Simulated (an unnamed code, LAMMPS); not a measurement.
# Liquid (K,Li)2CO3 at 1100 K (102 atoms): a short ab initio trajectory

Aim: follow liquid (K,Li)2CO3 at 1100 K (102 atoms) for a short time with forces from DFT, then look at structure and electrons in the last frame.

Program: the unnamed code. Level of theory: Kohn-Sham DFT, PBE, PAW (set soft_2), plane waves. Results are calculated unless marked as measured.

Most raw output is cut from this account.

## 1. Starting point

The cell holds 102 atoms: 17 C, 51 O, 13 K and 21 Li. Cell: a = 11.454 Å, b = 11.454 Å, c = 11.454 Å, α = 90.0°, β = 90.0°, γ = 90.0°. 13 K+, 21 Li+, 17 CO3 2- placed at random, at 1.85 g/cm³; overlaps pushed apart, then 10 ps at 1500 K with harmonic planar carbonate ions with charges +1 on C and -1 on O; Joung-Cheatham ions (J. Phys. Chem. B 112, 9020 (2008)); charges of ions scaled by 0.8. Snapshot after 20 ps at 1100 K and fixed volume.

What the set-up can't give: The starting topology of bonds comes from the classical model, and needn't be the one that DFT or experiment would give. The Brillouin zone is sampled at Γ only, in a cell whose shortest periodic width is 11 Å.

## 2. How the cell was made

A classical potential supplies the starting structure, since it reaches far longer times than DFT.

This step: classical MD, harmonic planar carbonate ions with charges +1 on C and -1 on O; Joung-Cheatham ions (J. Phys. Chem. B 112, 9020 (2008)); charges of ions scaled by 0.8 (LAMMPS 22 Jul 2025 - Update 4).

in.lmp reads:

```
# liquid (K,Li)2CO3
units real
atom_style full
boundary p p p
bond_style harmonic
angle_style harmonic
dihedral_style opls
improper_style harmonic
special_bonds lj 0 0 0.5 coul 0 0 0.75
read_data data.lmp
neigh_modify delay 0 every 1 check yes one 4000
comm_modify cutoff 12.0
timestep 0.5
thermo_style custom step time temp pe press density
thermo_modify norm yes
# push overlapping molecules apart
pair_style soft 2.6
pair_coeff * * 0.0
variable a equal ramp(1,60)
fix ad all adapt 1 pair soft a * * v_a
velocity all create 1500 395203 mom yes dist gaussian
fix lim all nve/limit 0.03
fix lan all langevin 1500 1500 50 395204 zero yes
thermo 1000
run 3000 post no
unfix ad
pair_style lj/cut/coul/long 9.0
pair_modify mix arithmetic tail yes
pair_coeff 1 1 0.0860 3.4000   # C
pair_coeff 2 2 0.1553 3.1660   # O
pair_coeff 3 3 0.4297 2.8384   # K
pair_coeff 4 4 0.3367 1.4094   # Li
kspace_style pppm 1.0e-4
thermo 100
# [... 16 lines left out ...]
compute msd all msd com yes
thermo 5000
fix md all nvt temp 1100 1100 100
run 20000 post no
print "== T1100: mean square displacement over the hold $(c_msd[4]:%.2f) A^2"
unfix md
uncompute msd
write_dump all custom T1100.dump id type xs ys zs modify sort id
```

Command:

```sh
lmp -in in.lmp -log none -nocite
```

Hardware: 1 thread of Arm Neoverse V2, shared host.

The input also reads data.lmp (atoms, bonds and types; not printed here).

## 3. Single point at the start

The forces at the start show how far the geometry lies from a minimum of this functional.

input.yaml reads:

```yaml
crystal:
  lattice:
    - [11.45401, 0.0, 0.0]
    - [0.0, 11.45401, 0.0]
    - [0.0, 0.0, 11.45401]
  atoms:
    - { symbol: C, position: [0.67497, 0.189, 0.61096] }
    - { symbol: O, position: [0.65951, 0.16293, 0.71824] }
    - { symbol: O, position: [0.59459, 0.17723, 0.5325] }
    - { symbol: O, position: [0.75285, 0.26573, 0.58637] }
    - { symbol: C, position: [0.17248, 0.48146, 0.17192] }
    - { symbol: O, position: [0.23062, 0.43652, 0.08719] }
    - { symbol: O, position: [0.2325, 0.55338, 0.23408] }
    - { symbol: O, position: [0.06571, 0.49485, 0.16659] }
    - { symbol: C, position: [0.94486, 0.70639, 0.52348] }
    - { symbol: O, position: [0.05269, 0.68125, 0.48114] }
    - { symbol: O, position: [0.96141, 0.74641, 0.62226] }
    - { symbol: O, position: [0.85657, 0.63373, 0.51721] }
    - { symbol: C, position: [0.4609, 0.72182, 0.05345] }
    - { symbol: O, position: [0.43188, 0.63274, 0.10657] }
    - { symbol: O, position: [0.37971, 0.80417, 0.04566] }
    - { symbol: O, position: [0.56152, 0.72963, 0.99163] }
    - { symbol: C, position: [0.82125, 0.49828, 0.87097] }
    - { symbol: O, position: [0.87381, 0.4408, 0.78983] }
    - { symbol: O, position: [0.74877, 0.57577, 0.83857] }
    - { symbol: O, position: [0.86067, 0.49549, 0.98191] }
    - { symbol: C, position: [0.57839, 0.10925, 0.20857] }
    - { symbol: O, position: [0.57567, 0.00724, 0.17307] }
    - { symbol: O, position: [0.48219, 0.14543, 0.23058] }
    - { symbol: O, position: [0.67058, 0.14512, 0.26285] }
    - { symbol: C, position: [0.93017, 0.3042, 0.26952] }
    - { symbol: O, position: [0.91768, 0.29247, 0.37758] }
    - { symbol: O, position: [0.84903, 0.36425, 0.21849] }
    - { symbol: O, position: [0.00542, 0.23655, 0.21635] }
    - { symbol: C, position: [0.91537, 0.75622, 0.17015] }
    - { symbol: O, position: [0.0087, 0.73596, 0.11534] }
    - { symbol: O, position: [0.83516, 0.80166, 0.11492] }
    - { symbol: O, position: [0.89308, 0.6872, 0.24999] }
    - { symbol: C, position: [0.22738, 0.89323, 0.62215] }
    - { symbol: O, position: [0.24205, 0.80386, 0.54942] }
    - { symbol: O, position: [0.17648, 0.86649, 0.71204] }
    - { symbol: O, position: [0.3298, 0.9475, 0.63245] }
    - { symbol: C, position: [0.13614, 0.11801, 0.52986] }
    - { symbol: O, position: [0.19273, 0.16675, 0.4491] }
    - { symbol: O, position: [0.14932, 0.179, 0.61973] }
    - { symbol: O, position: [0.06726, 0.03895, 0.50779] }
    - { symbol: C, position: [0.56955, 0.50067, 0.4448] }
    - { symbol: O, position: [0.51816, 0.57719, 0.39097] }
    - { symbol: O, position: [0.52806, 0.46501, 0.54992] }
    - { symbol: O, position: [0.65444, 0.4369, 0.39901] }
    - { symbol: C, position: [0.15963, 0.90288, 0.25922] }
    - { symbol: O, position: [0.20069, 0.80647, 0.28584] }
    - { symbol: O, position: [0.05732, 0.94068, 0.30978] }
    - { symbol: O, position: [0.21774, 0.95554, 0.19422] }
    - { symbol: C, position: [0.35616, 0.07947, 0.87462] }
    - { symbol: O, position: [0.40345, 0.14058, 0.95396] }
    - { symbol: O, position: [0.38387, 0.1198, 0.77652] }
    - { symbol: O, position: [0.29435, 0.98646, 0.88276] }
    - { symbol: C, position: [0.64811, 0.83679, 0.72087] }
    - { symbol: O, position: [0.72613, 0.8357, 0.79388] }
    - { symbol: O, position: [0.57131, 0.91571, 0.74453] }
    - { symbol: O, position: [0.65752, 0.79011, 0.6248] }
    - { symbol: C, position: [0.99501, 0.09895, 0.92199] }
    - { symbol: O, position: [0.93572, 0.18731, 0.95264] }
    - { symbol: O, position: [0.98723, 0.08133, 0.82069] }
    - { symbol: O, position: [0.03999, 0.0456, 0.00112] }
    - { symbol: C, position: [0.29444, 0.54901, 0.77289] }
    - { symbol: O, position: [0.33499, 0.64692, 0.78674] }
    - { symbol: O, position: [0.33875, 0.46206, 0.80386] }
    - { symbol: O, position: [0.22452, 0.52368, 0.69404] }
    - { symbol: C, position: [0.60615, 0.34783, 0.96991] }
    - { symbol: O, position: [0.65903, 0.2543, 0.97742] }
    - { symbol: O, position: [0.58648, 0.36616, 0.85715] }
    - { symbol: O, position: [0.55533, 0.38653, 0.05738] }
    - { symbol: K, position: [0.67772, 0.77477, 0.36308] }
    - { symbol: K, position: [0.69653, 0.02935, 0.93446] }
    - { symbol: K, position: [0.53711, 0.58407, 0.80188] }
    - { symbol: K, position: [0.18771, 0.28955, 0.9284] }
    - { symbol: K, position: [0.37762, 0.97513, 0.37882] }
    - { symbol: K, position: [0.32848, 0.323, 0.59865] }
    - { symbol: K, position: [0.85593, 0.9815, 0.64322] }
    - { symbol: K, position: [0.05186, 0.35693, 0.53665] }
    - { symbol: K, position: [0.42163, 0.67218, 0.57842] }
    - { symbol: K, position: [0.24127, 0.18932, 0.21709] }
    [... 18 atom lines left out ...]
    - { symbol: Li, position: [0.28976, 0.70683, 0.18761] }
    - { symbol: Li, position: [0.95357, 0.33342, 0.07605] }
    - { symbol: Li, position: [0.30625, 0.82551, 0.80196] }
    - { symbol: Li, position: [0.19123, 0.92702, 0.03185] }
    - { symbol: Li, position: [0.78554, 0.6726, 0.68525] }
    - { symbol: Li, position: [0.55296, 0.2043, 0.82897] }
kpoints:
  mp_grid: { grid: [1, 1, 1] }
hamiltonian:
  xc: pbe
scf:
  occupations: { method: fermi_dirac, width: 0.025 }
output:
  forces: true
```

Command:

```sh
dft run input.yaml --threads 4 --pin off --max-ram 8192MiB --backend cpu --events-out ev --progress --plain --runs-dir out
```

It took 11 s on 4 threads of Arm Neoverse V2, shared host; peak memory 1.9 GiB; 43 s of CPU time.

The run gave:

```yaml
free_energy: -57527.8763 eV
free_energy_per_atom: -563.9988 eV/atom
scf_cycles: 10
r_m_s_force_component: 2.444 eV/Å
longest_force: 12.57 eV/Å
fermi_energy: 3.856 eV
```

The r.m.s. force component of 2.4 eV/Å sets the starting point.

Neighbours are counted within 2.58 Å (O-Li), 1.73 Å (O-C), 3.52 Å (O-K).

Length of the force by element and coordination:

```csv
element,coordination,atoms,mean length of the force (eV/Å),spread,least,most
C,all,17,4.83,1.99,1.40,9.68
K,all,13,0.521,0.256,0.0347,1.10
K,4,1,1.10,0,1.10,1.10
K,5,2,0.452,0.0388,0.413,0.491
K,6,4,0.479,0.217,0.182,0.776
K,7,5,0.435,0.224,0.0347,0.687
K,8,1,0.684,0,0.684,0.684
Li,all,21,0.661,0.291,0.144,1.12
Li,3,4,0.511,0.284,0.163,0.861
Li,4,8,0.612,0.185,0.425,0.956
Li,5,8,0.749,0.342,0.144,1.12
Li,6,1,0.944,0,0.944,0.944
O,all,51,4.42,2.63,0.72,12.6
O,2,1,1.81,0,1.81,1.81
O,3,6,2.07,0.586,1.16,2.86
O,4,25,4.36,2.49,0.72,11.0
O,5,12,5.74,3.00,0.923,12.6
O,6,7,4.75,1.94,0.917,7.34
```

## 4. Dynamics at 1100 K

A Nosé–Hoover thermostat steers the temperature while disturbing the dynamics little. The time step is 1.0 fs.

input.yaml, as its differences from that of step 3:

```diff
@@ -15 +15,8 @@
   forces: true
+md:
+  timestep: 1.0
+  n_steps: 252
+  ensemble: nvt_nose_hoover
+  temperature: 1100
+  initial_velocities: maxwell_boltzmann
+  seed: 2598
```

Run time: 34 min. Hardware: 4 threads; peak memory 2 GiB; 2.2 h of CPU time.

The program notes that it switched symmetry off.

The trajectory, sampled:

```csv
time (fs),T (K),potential (meV/atom),conserved (meV/atom)
0.0,1100,0.0,0.00
17.0,1047,4.9,-0.08
34.0,1346,-37.2,-0.21
50.0,1241,-29.7,-0.26
67.0,1315,-47.0,-0.46
84.0,1070,-23.5,-0.16
101.0,1115,-36.7,-0.45
118.0,1059,-35.0,-0.26
134.0,1443,-89.1,-0.63
151.0,1255,-69.9,-0.41
168.0,1247,-74.1,-0.38
185.0,1055,-55.1,-0.32
202.0,1066,-62.3,-0.43
218.0,1229,-88.5,-0.58
235.0,1278,-100.2,-0.72
252.0,1069,-78.1,-0.47
```

Mean square displacement from the first frame to the last: C 0.45 Å², O 0.96 Å², K 1.6 Å², Li 1.1 Å².

Table of mean square displacement by time lag:

```csv
time lag (fs),C (Å²),K (Å²),Li (Å²),O (Å²)
1.0,3.6e-4,6.4e-5,3.5e-4,2.0e-4
6.0,0.0117,0.00229,0.0124,0.00700
11.0,0.0306,0.00767,0.0402,0.0209
21.0,0.0510,0.0276,0.129,0.0539
27.0,0.0535,0.0450,0.192,0.0737
32.0,0.0574,0.0624,0.245,0.0924
37.0,0.0630,0.0820,0.294,0.114
42.0,0.0712,0.104,0.339,0.140
53.0,0.114,0.158,0.417,0.203
58.0,0.139,0.184,0.445,0.234
63.0,0.156,0.212,0.470,0.265
68.0,0.162,0.240,0.494,0.298
73.0,0.164,0.269,0.519,0.331
84.0,0.189,0.332,0.574,0.397
89.0,0.208,0.362,0.600,0.422
94.0,0.227,0.391,0.626,0.447
99.0,0.243,0.420,0.651,0.472
105.0,0.257,0.455,0.678,0.505
115.0,0.265,0.514,0.712,0.561
120.0,0.269,0.544,0.725,0.586
126.0,0.281,0.582,0.739,0.612
```

Over the second half of 252 fs the temperature averages 1234 K with swings of 119 K r.m.s. The conserved energy stays within 0.83 meV/atom, peak to peak. From first frame to last K has the largest mean square displacement, 1.6 Å² at the end; the farthest move is 2.47 Å. The run spans 0.25 ps, too short for its means to be equilibrium values.

## 5. Local order late in the run

The g(r) is a mean over the second half.

Density 1.85 g/cm³, 14.73 Å³ an atom.

Mean of 14 frames. Pair distribution functions g(r), in bins of 0.2 Å:

```csv
r (Å),total,O-O,O-Li,O-C,O-K,Li-Li,Li-C
1.10,0.08,0.00,0.00,0.48,0.00,0.00,0.00
1.30,2.98,0.00,0.00,17.90,0.00,0.00,0.00
1.50,0.35,0.00,0.02,2.09,0.00,0.00,0.00
1.70,0.25,0.00,1.23,0.00,0.00,0.00,0.00
1.90,0.87,0.00,4.22,0.00,0.00,0.00,0.03
2.10,0.95,1.08,3.08,0.00,0.01,0.04,0.58
2.30,1.30,3.17,1.57,0.00,0.33,0.22,1.95
2.50,0.66,0.33,0.79,0.00,1.64,1.00,2.25
2.70,0.77,0.21,0.61,0.02,2.16,1.82,3.12
2.90,0.93,0.66,0.57,0.06,2.04,1.50,3.27
3.10,0.96,1.04,0.74,0.34,1.20,1.15,2.26
3.30,1.07,1.10,0.99,0.62,1.15,1.10,1.30
3.50,1.04,1.12,0.92,0.86,1.08,0.82,0.54
3.70,1.06,1.08,1.09,1.00,1.04,1.36,0.28
3.90,1.04,0.92,1.16,1.27,1.05,1.01,0.24
4.10,1.02,0.87,1.13,1.41,0.94,0.92,0.32
4.30,0.93,0.78,0.82,1.42,0.92,0.65,0.42
4.50,0.96,0.87,0.74,1.37,1.01,0.55,0.60
4.70,1.02,1.06,0.76,1.25,0.91,0.95,0.62
4.90,1.02,1.20,0.87,1.05,0.96,1.14,0.74
5.10,1.04,1.20,1.01,0.96,0.97,1.29,0.98
5.30,1.01,1.15,0.96,0.90,1.09,1.21,0.85
5.50,0.96,1.05,0.89,1.00,0.98,0.93,0.81
```

(Part 1 of 2 ends here.)

[Logs are printed without paths, hosts, clocks, repeated set-up lines and the standing remarks that a program may print on its own settings, such as how far it seeks lower states.]

[Hosts, paths, dates, database ids (printed as entryN), source tags and the programs' standing remarks are cut or masked in the printed files.]
